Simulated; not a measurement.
# Meshes and cutoff for the phonons of AgI (Fm-3m), part 2 of 4

Aim: how dense must the meshes and how high the cutoff be for the phonons of AgI (Fm-3m)?

DFT LDA, scalar-relativistic, plane waves, PAW; PAW set soft_1.

So far, highest frequency on the path or at a solved wavevector (cm⁻¹): step 3 (phonons on a q mesh) 119. The relaxed cell has a = 5.900 Å (conventional setting).

## (4) Another q mesh, q mesh 2×2×2

The q mesh is changed to 2×2×2, to see how far the force constants must reach.

Input file input.yaml:

```yaml
crystal:
  lattice:
    - [0.0, 2.9498348938, 2.9498348938]
    - [2.9498348938, 0.0, 2.9498348938]
    - [2.9498348938, 2.9498348938, 0.0]
  atoms:
    - { symbol: Ag, position: [0.0, 0.0, 0.0] }
    - { symbol: I, position: [0.5, 0.5, 0.5] }
kpoints:
  mp_grid: { grid: [12, 12, 12] }
hamiltonian:
  xc: lda
  pseudopotentials: { kind: paw, paw: { folder: soft_1 }, xc_functional: pbe }
scf:
  occupations: { method: gaussian, width: 0.01 }
output:
  eigenvalues: true
phonons:
  method: dfpt
  qmesh: [2, 2, 2]
  temperatures: { t_max: 1000, t_step: 50 }
  qpath:
    path:
      - [[0.0, 0.0, 0.0], [0.5, 0.0, 0.5], [0.625, 0.25, 0.625]]
      - [[0.375, 0.375, 0.75], [0.0, 0.0, 0.0], [0.5, 0.5, 0.5], [0.5, 0.25, 0.75], [0.5, 0.0, 0.5]]
    npoints: 10
```

The run is started by

```
> dft run input.yaml --threads 4 --pin off --max-ram 10240MiB --backend cpu --events-out ev --progress --plain --runs-dir out
```

Numbers of over 12 decimals in the logs are rounded to 6 here.

The program printed:

```text
[...]
Crystal: 2 atoms, lattice volume = 51.336 Å³
Basis set: ecut = 420 eV, 965 PW (Γ), exchange–correlation on 60×60×60 points (8 copies of the dense FFT grid, shifted against one another)
Bands: 22, of which v1, the nominal top of the filled ones, is band 18 counted from 1 (17 counted from 0)
Symmetry: 48 space group operations
k-points: 72 of 1728
[...]
SCF iter   1: F=—  HF=-14815.007761 eV  |F-HF|=—  |Δ(HF+E_count)|=         —  Δρ=4.84e-2  dr2=1.90e0  ethr=3.10e-3  ⟨swp⟩=6.1  Hψ=7853  notcnv=0
[...]
SCF iter   9: F=-14814.364352 eV  HF=-14814.364352 eV  |F-HF|=1.82e-12  |Δ(HF+E_count)|=  3.27e-11  Δρ=2.82e-8  dr2=3.24e-13  ethr=1.00e-12  ⟨swp⟩=6.9  Hψ=7894  notcnv=0
SCF 1 converged in 9 iterations: F = -14814.364352 eV  dr2 = 3.24e-13
[...]
SCF iter   8: F=-14814.364352 eV  HF=-14814.364352 eV  |F-HF|=0.00e0  |Δ(HF+E_count)|=  7.28e-12  Δρ=5.66e-8  dr2=1.95e-12  ethr=1.00e-12  ⟨swp⟩=3.0  Hψ=3599  notcnv=0
SCF 2 converged in 8 iterations: F = -14814.364352 eV  dr2 = 1.95e-12
k-points: 163 of 1728 (irreducible under 8 space group operations, time reversal used)
[...]
SCF iter   5: F=-14814.364352 eV  HF=-14814.364352 eV  |F-HF|=3.27e-11  |Δ(HF+E_count)|=  1.82e-11  Δρ=2.69e-7  dr2=4.35e-11  ethr=1.00e-12  ⟨swp⟩=2.0  Hψ=5495  notcnv=0
SCF 3 converged in 5 iterations: F = -14814.364352 eV  dr2 = 4.35e-11
[...]
Bands: 19, of which v1, the nominal top of the filled ones, is band 18 counted from 1 (17 counted from 0)
k-points: 182 of 1728 (irreducible under 12 space group operations)
[...]
Eigensolver: Dense (182 Hₖ)
SCF iter   1: F=—  HF=-14814.355620 eV  |F-HF|=—  |Δ(HF+E_count)|=         —  Δρ=2.25e-4  dr2=3.28e-6  ethr=1.00e-1
[...]
SCF iter   4: F=-14814.355623 eV  HF=-14814.355623 eV  |F-HF|=3.98e-9  |Δ(HF+E_count)|=   3.08e-7  Δρ=5.71e-6  dr2=8.98e-9  ethr=2.97e-9
SCF 1 converged in 4 iterations: F = -14814.355623 eV  dr2 = 8.98e-9
[...]
SCF converged after 9 iterations
Free energy (F): -14814.364352 eV
[...]
Internal energy: -14814.364352 eV  (E = F + TS)
E sigma→0 (E₀):  -14814.364352 eV
Fermi energy:    11.054027 eV
[...]
--- Band table (eV; the first three rows and the last of 72) ---
  k-point 0: bands = [... 14 lower, 7.2281, 9.3169, 9.3169, 9.3169, 11.8611, 19.0923, 19.0923, 19.0923]
  k-point 1: bands = [... 14 lower, 7.2422, 8.8793, 9.4586, 9.4586, 12.3752, 18.2756, 18.9651, 18.9651]
  k-point 2: bands = [... 14 lower, 7.2916, 8.2277, 9.7999, 9.7999, 13.3051, 17.4114, 18.2699, 18.2699]
  k-point 71: bands = [... 14 lower, 7.7603, 7.9265, 7.9265, 8.5357, 14.0941, 16.7269, 17.8527, 17.8527]
[...]
ASR residual: 4.213e-5 → 0.000e0 eV/Å²; symmetrization residual: 2.933e-5 eV/Å²
  ASR residual per site (eV/Å²): 1.01e-5 4.21e-5
  Γ frequencies (cm⁻¹): 0.00 0.00 0.00 74.41 74.41 74.41
[...]
ε∞ (high-frequency dielectric tensor):
        8.754076     0.000000    -0.000000
        0.000000     8.754076     0.000000
       -0.000000     0.000000     8.754076
[...]
Born effective charges Z* (e; rows j = field, columns β = displacement):
    site 0:
         1.65663   -0.00000   -0.00000
        -0.00000    1.65663    0.00000
        -0.00000   -0.00000    1.65663
    site 1:
        -1.65663    0.00000    0.00000
         0.00000   -1.65663   -0.00000
         0.00000    0.00000   -1.65663
  Z* charge neutrality: 1.175e-3 e pre-enforcement
[...]
optical modes at Γ without the LO–TO term, one row a degenerate level:
      ω (cm⁻¹)  modes    IR ((D/Å)²/amu)
         74.41      3             3.2577
  optical modes at Γ + LO–TO along q̂ = [1.0000, 0.0000, 0.0000]:
      ω (cm⁻¹)  modes    IR ((D/Å)²/amu)
         74.41      2             2.1718
        103.40      1             1.0859
  optical modes at Γ + LO–TO along q̂ = [0.0000, 1.0000, 0.0000]:
      ω (cm⁻¹)  modes    IR ((D/Å)²/amu)
         74.41      2             2.1718
        103.40      1             1.0859
  optical modes at Γ + LO–TO along q̂ = [0.0000, 0.0000, 1.0000]:
      ω (cm⁻¹)  modes    IR ((D/Å)²/amu)
         74.41      2             2.1718
        103.40      1             1.0859
--- Phonons (arbitrary-q DFPT): 3 irreducible q on the 2×2×2 mesh ---
[...]
interpolated dispersion: 63 rows × 6 modes
[...]
```

Elapsed: 2 min, on 4 threads of Arm Neoverse V1, shared host; peak memory 1.4 GiB; 7.7 min of CPU time.

Frequencies (cm⁻¹) solved at each irreducible wavevector; negative means imaginary. Frequencies by wavevector, by row:

| q in reciprocal lattice units | star | mode 1 | mode 2 | mode 3 | mode 4 | mode 5 | mode 6 |
| --- | --- | --- | --- | --- | --- | --- | --- |
| 0 0 0 | 1 | 0 | 0 | 0 | 74.4 | 74.4 | 74.4 |
| 0 0 -0.5 | 4 | -26 | -26 | 67.8 | 67.8 | 94.2 | 116.5 |
| 0 -0.5 -0.5 | 3 | 32.4 | 32.4 | 48.8 | 96.7 | 96.7 | 118.7 |

Interpolated from a 2×2×2 q mesh, rough between the solved points, with the LO-TO term (at Γ the limit along the path; where Γ stands inside the path, tables give the limit on arrival). The phonon branches at the labelled points (cm⁻¹):

| point | branch 1 | branch 2 | branch 3 | branch 4 | branch 5 | branch 6 |
| --- | --- | --- | --- | --- | --- | --- |
| Γ | 0 | 0 | 0 | 74 | 74 | 103 |
| halfway | 21 | 21 | 77 | 85 | 85 | 86 |
| X | 32 | 32 | 49 | 97 | 97 | 119 |
| halfway | 32 | 42 | 48 | 93 | 98 | 116 |
| U | 30 | 46 | 61 | 83 | 100 | 110 |
| jump to K | 30 | 46 | 61 | 83 | 100 | 110 |
| halfway | 9 | 22 | 62 | 76 | 87 | 102 |
| Γ | 0 | 0 | 0 | 74 | 74 | 103 |
| halfway | -3 | -3 | 66 | 69 | 69 | 110 |
| L | -26 | -26 | 68 | 68 | 94 | 116 |
| halfway | 25 | 38 | 71 | 72 | 92 | 112 |
| W | 42 | 42 | 68 | 75 | 106 | 106 |
| halfway | 36 | 47 | 48 | 90 | 99 | 114 |
| X | 32 | 32 | 49 | 97 | 97 | 119 |

The phonon branches as a text plot (rows in cm⁻¹):

```
    116 |           *****                     ********       ****
    110 |         **     **                ***        ***  **
    104 |**      *         **  ************              ****
     98 |  **   *   ******* ***                        **    ****
     92 |    **  ***   **      *               ********       *
     86 |      **        **  ** **            *             **
     80 |   ****            *  *  ***                      *
     73 |***    *          *    *   *******  *       ******
     67 |    **             ***  ***       ***********   ***
     61 |        *        *    ***
     55 |         **     *                 *                *
     49 |   *       ******        **                         ****
     43 |              *  **              *            ****** *
     37 |  *          *     *       *                 * *   ****
     31 |        **********  **          *           * *       **
     25 |       *          *   *                      *
     19 | *    *            *   *    *              *
     13 |   ***              **  ***    *            *
      7 |  *                   **   **   ***
      1 |**                          ****
     -5 |                                   *
    -11 |                                    *     **
    -17 |                                     *
    -23 |                                      *****
         Γ           X  U|K            Γ         L        W     X
```

The highest branch reaches 119 cm⁻¹ on this path, at X. A branch goes imaginary (drawn negative), down to -26 cm⁻¹ at L, so this structure is not a minimum of the harmonic energy.

## (5) Another q mesh, q mesh 3×3×3

The q mesh is changed to 3×3×3, to see how far the force constants must reach.

Changes to input.yaml since step 4:

```diff
@@ -19,3 +19,3 @@
   method: dfpt
-  qmesh: [2, 2, 2]
+  qmesh: [3, 3, 3]
   temperatures: { t_max: 1000, t_step: 50 }
```

The program printed:

```text
[...]
Crystal: 2 atoms, lattice volume = 51.336 Å³
Basis set: ecut = 420 eV, 965 PW (Γ), exchange–correlation on 60×60×60 points (8 copies of the dense FFT grid, shifted against one another)
Bands: 22, of which v1, the nominal top of the filled ones, is band 18 counted from 1 (17 counted from 0)
Symmetry: 48 space group operations
k-points: 72 of 1728
[...]
103.40      1             1.0859
--- Phonons (arbitrary-q DFPT): 4 irreducible q on the 3×3×3 mesh ---
[...]
interpolated dispersion: 63 rows × 6 modes
[...]
zero-point energy: 0.026226 eV/cell   skipped modes (ω ≤ 0): 3   left out of the sums: 8.57e-5 of the cell's modes: C_V's classical limit lies that fraction below 3 k_B per atom; for a crystal, a wire or a layer, F and S can be off by more, and a phonons.interpolated_qmesh denser along its periods is the remedy for the sampling
[key lines of the parts left out:]
SCF converged after 9 iterations
Free energy (F): -14814.364352 eV
Fermi energy:    11.054027 eV
```

Elapsed: 4.1 min, on 4 threads; peak memory 2.4 GiB.

## (6) Another q mesh, q mesh 6×6×6

The q mesh is changed to 6×6×6, to see how far the force constants must reach.

Changes to input.yaml since step 5:

```diff
@@ -19,3 +19,3 @@
   method: dfpt
-  qmesh: [3, 3, 3]
+  qmesh: [6, 6, 6]
   temperatures: { t_max: 1000, t_step: 50 }
```

The program printed:

```text
[...]
Crystal: 2 atoms, lattice volume = 51.336 Å³
Basis set: ecut = 420 eV, 965 PW (Γ), exchange–correlation on 60×60×60 points (8 copies of the dense FFT grid, shifted against one another)
Bands: 22, of which v1, the nominal top of the filled ones, is band 18 counted from 1 (17 counted from 0)
Symmetry: 48 space group operations
k-points: 72 of 1728
[...]
optical modes at Γ + LO–TO along q̂ = [0.0000, 1.0000, 0.0000]:
      ω (cm⁻¹)  modes    IR ((D/Å)²/amu)
         74.41      2             2.1718
        103.40      1             1.0859
  optical modes at Γ + LO–TO along q̂ = [0.0000, 0.0000, 1.0000]:
      ω (cm⁻¹)  modes    IR ((D/Å)²/amu)
         74.41      2             2.1718
        103.40      1             1.0859
--- Phonons (arbitrary-q DFPT): 16 irreducible q on the 6×6×6 mesh ---
[...]
interpolated dispersion: 63 rows × 6 modes
[...]
[key lines of the parts left out:]
SCF converged after 9 iterations
Free energy (F): -14814.364352 eV
Fermi energy:    11.054027 eV
```

Elapsed: 25 min, on 4 threads; peak memory 4.1 GiB; 1.6 h of CPU time.

Frequencies (cm⁻¹) solved at each irreducible wavevector; negative means imaginary. Frequencies by wavevector, by row:

| q in reciprocal lattice units | star | mode 1 | mode 2 | mode 3 | mode 4 | mode 5 | mode 6 |
| --- | --- | --- | --- | --- | --- | --- | --- |
| 0 0 0 | 1 | 0 | 0 | 0 | 74.4 | 74.4 | 74.4 |
| 0 0 0.1667 | 8 | 24.7 | 24.7 | 47.7 | 72.7 | 72.7 | 107.5 |
| 0 0 0.3333 | 8 | 31.4 | 31.4 | 67.3 | 67.3 | 81.8 | 114 |
| 0 0 -0.5 | 4 | -26 | -26 | 67.8 | 67.8 | 94.2 | 116.5 |
| 0 0.1667 0.1667 | 6 | 20.3 | 20.3 | 60 | 81.1 | 81.1 | 97.5 |
| 0 0.1667 0.3333 | 24 | 33.5 | 43.2 | 70 | 80 | 81 | 106.6 |
| 0 0.1667 -0.5 | 24 | 38.4 | 56.6 | 66 | 71.8 | 86.6 | 115.5 |
| 0 0.1667 -0.3333 | 24 | 16.4 | 44.2 | 68.2 | 83.9 | 86.6 | 111.9 |
| 0 0.1667 -0.1667 | 12 | 28.7 | 31.9 | 66.2 | 71.1 | 87.9 | 105.4 |
| 0 0.3333 0.3333 | 6 | 29.8 | 29.8 | 71 | 91.9 | 91.9 | 104.5 |
| 0 0.3333 -0.5 | 24 | 38.2 | 49 | 55.2 | 89.3 | 98.8 | 114.3 |
| 0 0.3333 -0.3333 | 12 | 42.7 | 43.7 | 74.4 | 75.3 | 106.3 | 109.1 |
| 0 -0.5 -0.5 | 3 | 32.4 | 32.4 | 48.8 | 96.7 | 96.7 | 118.7 |
| 0.1667 0.3333 -0.5 | 24 | 36.4 | 54 | 62 | 83.2 | 98.6 | 107.4 |
| 0.1667 0.3333 -0.3333 | 24 | 45.5 | 50.3 | 73.2 | 77.9 | 99.4 | 112.7 |
| 0.1667 -0.5 -0.3333 | 12 | 38.7 | 46.1 | 63 | 91.3 | 103.2 | 113.7 |

## (7) The series together

Times are for 4 threads of Arm Neoverse V1, shared host. Results by setting:

| no. | q mesh | k-mesh | lowest frequency on the path (cm⁻¹) | time | memory (GiB) |
| --- | --- | --- | --- | --- | --- |
| 1 | 2×2×2 | 12×12×12 | -26.03 | 2 min | 1.4 |
| 2 | 3×3×3 | 12×12×12 | 0 | 4.1 min | 2.4 |
| 3 | 6×6×6 | 12×12×12 | -26.03 | 25 min | 4.1 |

The runs together. Phonon density of states against wavenumber; read off at these points; values in 1/cm⁻¹/cell:

| wavenumber (cm⁻¹) | 2×2×2, 12×12×12 | 3×3×3, 12×12×12 | 6×6×6, 12×12×12 |
| --- | --- | --- | --- |
| -27.0 | 0 | - | 0 |
| -23.0 | 0.00438 | - | 2.6e-4 |
| -19.0 | 0.00712 | - | 6.6e-4 |
| -15.0 | 0.00659 | - | 5.4e-4 |
| -11.0 | 0.00667 | - | 7.2e-4 |
| -7.0 | 0.00636 | - | 9.0e-4 |
| -3.0 | 0.0067 | - | 0.00108 |
| 1.0 | 0.00766 | 1.5e-5 | 0.00129 |
| 5.0 | 0.0127 | 2.8e-4 | 0.00174 |
| 9.0 | 0.0316 | 0.00166 | 0.00305 |
| 13.0 | 0.0316 | 0.00390 | 0.00468 |
| 17.0 | 0.0326 | 0.00747 | 0.00768 |
| 21.0 | 0.0373 | 0.0131 | 0.0141 |
| 25.0 | 0.0429 | 0.0216 | 0.0237 |
| 29.0 | 0.0565 | 0.0443 | 0.0399 |
| 33.0 | 0.0699 | 0.0780 | 0.0733 |
| 37.0 | 0.047 | 0.0889 | 0.0764 |
| 41.0 | 0.0446 | 0.0962 | 0.0845 |
| 45.0 | 0.0442 | 0.0571 | 0.0616 |
| 47.0 | 0.0413 | 0.0765 | 0.0613 |
| 51.0 | 0.0150 | 0.0473 | 0.0541 |
| 55.0 | 0.0201 | 0.0134 | 0.0408 |
| 59.0 | 0.0338 | 0.0221 | 0.0186 |
| 63.0 | 0.0873 | 0.0520 | 0.0443 |
| 67.0 | 0.0767 | 0.0953 | 0.121 |
| 71.0 | 0.0600 | 0.0722 | 0.0687 |
| 75.0 | 0.0754 | 0.0568 | 0.0538 |
| 79.0 | 0.0702 | 0.0722 | 0.0805 |
| 83.0 | 0.0776 | 0.0668 | 0.0990 |
| 87.0 | 0.0525 | 0.0549 | 0.0766 |
| 91.0 | 0.0852 | 0.0600 | 0.0574 |
| 95.0 | 0.0539 | 0.0507 | 0.0427 |
| 99.0 | 0.0551 | 0.0517 | 0.0426 |
| 103.0 | 0.0623 | 0.0657 | 0.0525 |
| 107.0 | 0.0743 | 0.0463 | 0.0547 |
| 109.0 | 0.0876 | 0.0450 | 0.0597 |
| 111.0 | 0.0864 | 0.0661 | 0.0873 |
| 115.0 | 0.0335 | 0.0901 | 0.0947 |
| 119.0 | 4.1e-4 | 0.0132 | 9.2e-4 |

The runs together, line Ag. Table of partial phonon density of states, Ag by wavenumber; read off at these points; values in 1/cm⁻¹/cell:

| wavenumber (cm⁻¹) | 2×2×2, 12×12×12 | 3×3×3, 12×12×12 | 6×6×6, 12×12×12 |
| --- | --- | --- | --- |
| -30.0 | 0 | - | 0 |
| -25.0 | 3.4e-5 | - | 0 |
| -20.0 | 2.5e-4 | - | 0 |
| -15.0 | 4.4e-4 | - | 0 |
| -10.0 | 4.7e-4 | - | 0 |
| -5.0 | 2.1e-4 | 8.1e-7 | 1.5e-6 |
| 0.0 | 6.9e-4 | 5.9e-5 | 5.8e-5 |
| 5.0 | 0.00289 | 2.8e-4 | 1.6e-4 |
| 10.0 | 0.00767 | 9.7e-4 | 6.7e-4 |
| 15.0 | 0.00814 | 0.00276 | 0.00186 |
| 20.0 | 0.00909 | 0.00550 | 0.00338 |
| 25.0 | 0.0136 | 0.00995 | 0.00777 |
| 30.0 | 0.0262 | 0.0174 | 0.0183 |
| 32.8 | 0.0293 | 0.0232 | 0.0282 |
| 35.0 | 0.0267 | 0.0293 | 0.0343 |
| 40.0 | 0.0233 | 0.0427 | 0.0407 |
| 41.2 | 0.0244 | 0.0439 | 0.0429 |
| 45.0 | 0.0233 | 0.0408 | 0.0405 |
| 50.0 | 0.0161 | 0.0328 | 0.0335 |
| 55.0 | 0.0147 | 0.0141 | 0.0232 |
| 60.0 | 0.0400 | 0.0226 | 0.0191 |
| 65.0 | 0.0656 | 0.0714 | 0.0660 |
| 66.5 | 0.0661 | 0.0778 | 0.0774 |
| 67.5 | 0.0644 | 0.0760 | 0.0776 |
| 70.0 | 0.0535 | 0.0607 | 0.0588 |
| 75.0 | 0.0468 | 0.0437 | 0.0386 |
| 80.0 | 0.0464 | 0.0426 | 0.0540 |
| 82.3 | 0.0486 | 0.0423 | 0.0591 |
| 85.0 | 0.0430 | 0.0432 | 0.0547 |
| 90.0 | 0.0449 | 0.0375 | 0.0339 |
| 91.7 | 0.0474 | 0.0402 | 0.0256 |
| 95.0 | 0.0311 | 0.0291 | 0.0170 |
| 100.0 | 0.0184 | 0.0174 | 0.0130 |
| 105.0 | 0.0155 | 0.0144 | 0.0148 |
| 110.0 | 0.0143 | 0.00907 | 0.0134 |
| 115.0 | 0.00462 | 0.00853 | 0.0106 |
| 120.0 | 3.5e-4 | 0.00210 | 7.2e-4 |
| 125.0 | 0 | 1.5e-4 | 8.0e-7 |
| 130.0 | 0 | 0 | 0 |

## (8) Another k mesh, k-mesh 4×4×4, q mesh 2×2×2

The k mesh is changed to 4×4×4 on a small fixed q mesh, to find the coarsest that serves.

Changes to input.yaml since step 6:

```diff
@@ -9,3 +9,3 @@
 kpoints:
-  mp_grid: { grid: [12, 12, 12] }
+  mp_grid: { grid: [4, 4, 4] }
 hamiltonian:
@@ -19,3 +19,3 @@
   method: dfpt
-  qmesh: [6, 6, 6]
+  qmesh: [2, 2, 2]
   temperatures: { t_max: 1000, t_step: 50 }
```

The program printed:

```text
[...]
Crystal: 2 atoms, lattice volume = 51.336 Å³
Basis set: ecut = 420 eV, 965 PW (Γ), exchange–correlation on 60×60×60 points (8 copies of the dense FFT grid, shifted against one another)
Bands: 22, of which v1, the nominal top of the filled ones, is band 18 counted from 1 (17 counted from 0)
Symmetry: 48 space group operations
k-points: 8 of 64
[...]
SCF iter   1: F=—  HF=-14814.935499 eV  |F-HF|=—  |Δ(HF+E_count)|=         —  Δρ=4.82e-2  dr2=1.92e0  ethr=3.10e-3  ⟨swp⟩=5.5  Hψ=837  notcnv=0
[...]
SCF iter  12: F=-14814.297800 eV  HF=-14814.297800 eV  |F-HF|=0.00e0  |Δ(HF+E_count)|=  1.64e-11  Δρ=3.06e-8  dr2=3.85e-13  ethr=1.00e-12  ⟨swp⟩=7.0  Hψ=909  notcnv=0
SCF 1 converged in 12 iterations: F = -14814.297800 eV  dr2 = 3.85e-13
[...]
SCF iter   7: F=-14814.297800 eV  HF=-14814.297800 eV  |F-HF|=7.28e-12  |Δ(HF+E_count)|=  3.64e-12  Δρ=1.26e-7  dr2=9.90e-12  ethr=1.00e-12  ⟨swp⟩=2.2  Hψ=506  notcnv=0
SCF 2 converged in 7 iterations: F = -14814.297800 eV  dr2 = 9.90e-12
k-points: 13 of 64 (irreducible under 8 space group operations, time reversal used)
[...]
SCF iter   4: F=-14814.297800 eV  HF=-14814.297800 eV  |F-HF|=6.55e-11  |Δ(HF+E_count)|=  2.00e-11  Δρ=3.86e-7  dr2=9.17e-11  ethr=1.00e-12  ⟨swp⟩=7.5  Hψ=954  notcnv=0
SCF 3 converged in 4 iterations: F = -14814.297800 eV  dr2 = 9.17e-11
[...]
Bands: 19, of which v1, the nominal top of the filled ones, is band 18 counted from 1 (17 counted from 0)
k-points: 28 of 216 (irreducible under 12 space group operations)
[...]
Eigensolver: Dense (28 Hₖ)
SCF iter   1: F=—  HF=-14814.356681 eV  |F-HF|=—  |Δ(HF+E_count)|=         —  Δρ=1.34e-3  dr2=1.63e-3  ethr=1.00e-1
[...]
SCF iter   5: F=-14814.356120 eV  HF=-14814.356120 eV  |F-HF|=3.76e-9  |Δ(HF+E_count)|=   6.75e-7  Δρ=1.82e-5  dr2=5.33e-8  ethr=9.66e-9
SCF 1 converged in 5 iterations: F = -14814.356120 eV  dr2 = 5.33e-8
[...]
DFPT response loops at Γ: preconditioner auto → none (the input reference at scf.mixing.eps_inf says where Resta's filter doesn't serve); β = 0.50; Broyden in place of MSR1
[...]
SCF converged after 12 iterations
Free energy (F): -14814.297800 eV
[...]
Internal energy: -14814.297800 eV  (E = F + TS)
E sigma→0 (E₀):  -14814.297800 eV
Fermi energy:    11.063154 eV
[...]
--- Band table (eV; the first three rows and the last of 8) ---
  k-point 0: bands = [... 14 lower, 7.2209, 9.3459, 9.3459, 9.3459, 11.8682, 19.0989, 19.0989, 19.0989]
  k-point 1: bands = [... 14 lower, 7.3547, 7.9350, 10.2312, 10.2312, 14.0086, 16.9558, 17.3907, 17.3907]
  k-point 2: bands = [... 14 lower, 7.5012, 7.8863, 10.9944, 10.9944, 13.8684, 15.9464, 15.9464, 17.3012]
  k-point 7: bands = [... 14 lower, 7.7578, 7.9294, 7.9294, 8.5388, 14.1051, 16.7293, 17.8632, 17.8632]
[...]
ASR residual: 3.947e-5 → 0.000e0 eV/Å²; symmetrization residual: 5.148e-5 eV/Å²
  ASR residual per site (eV/Å²): 2.57e-5 3.95e-5
  Γ frequencies (cm⁻¹): 0.00 0.00 0.00 69.55 69.55 69.55
[...]
ε∞ (high-frequency dielectric tensor):
        8.755107     0.000000     0.000000
        0.000000     8.755107    -0.000000
        0.000000    -0.000000     8.755107
[...]
Born effective charges Z* (e; rows j = field, columns β = displacement):
    site 0:
         1.65716    0.00000   -0.00000
         0.00000    1.65716   -0.00000
         0.00000   -0.00000    1.65716
    site 1:
        -1.65716   -0.00000    0.00000
        -0.00000   -1.65716    0.00000
        -0.00000    0.00000   -1.65716
  Z* charge neutrality: 1.126e-3 e pre-enforcement
[...]
optical modes at Γ without the LO–TO term, one row a degenerate level:
      ω (cm⁻¹)  modes    IR ((D/Å)²/amu)
         69.55      3             3.2598
  optical modes at Γ + LO–TO along q̂ = [1.0000, 0.0000, 0.0000]:
      ω (cm⁻¹)  modes    IR ((D/Å)²/amu)
         69.55      2             2.1732
         99.97      1             1.0866
  optical modes at Γ + LO–TO along q̂ = [0.0000, 1.0000, 0.0000]:
      ω (cm⁻¹)  modes    IR ((D/Å)²/amu)
         69.55      2             2.1732
         99.97      1             1.0866
  optical modes at Γ + LO–TO along q̂ = [0.0000, 0.0000, 1.0000]:
      ω (cm⁻¹)  modes    IR ((D/Å)²/amu)
         69.55      2             2.1732
         99.97      1             1.0866
--- Phonons (arbitrary-q DFPT): 3 irreducible q on the 2×2×2 mesh ---
[...]
interpolated dispersion: 63 rows × 6 modes
[...]
```

Wall time 15 s (4 threads); peak memory 0.49 GiB; 54 s of CPU time.

The run finished; it serves as a test, and its numbers are not taken as the result.

(Continued in part 3 of 4.)

[Logs are printed without paths, hosts, clocks, repeated set-up lines and the standing remarks that a program may print on its own settings, such as how far it seeks lower states.]

[Hosts, paths, dates, database ids (printed as entryN), source tags and the programs' standing remarks are cut or masked in the printed files.]
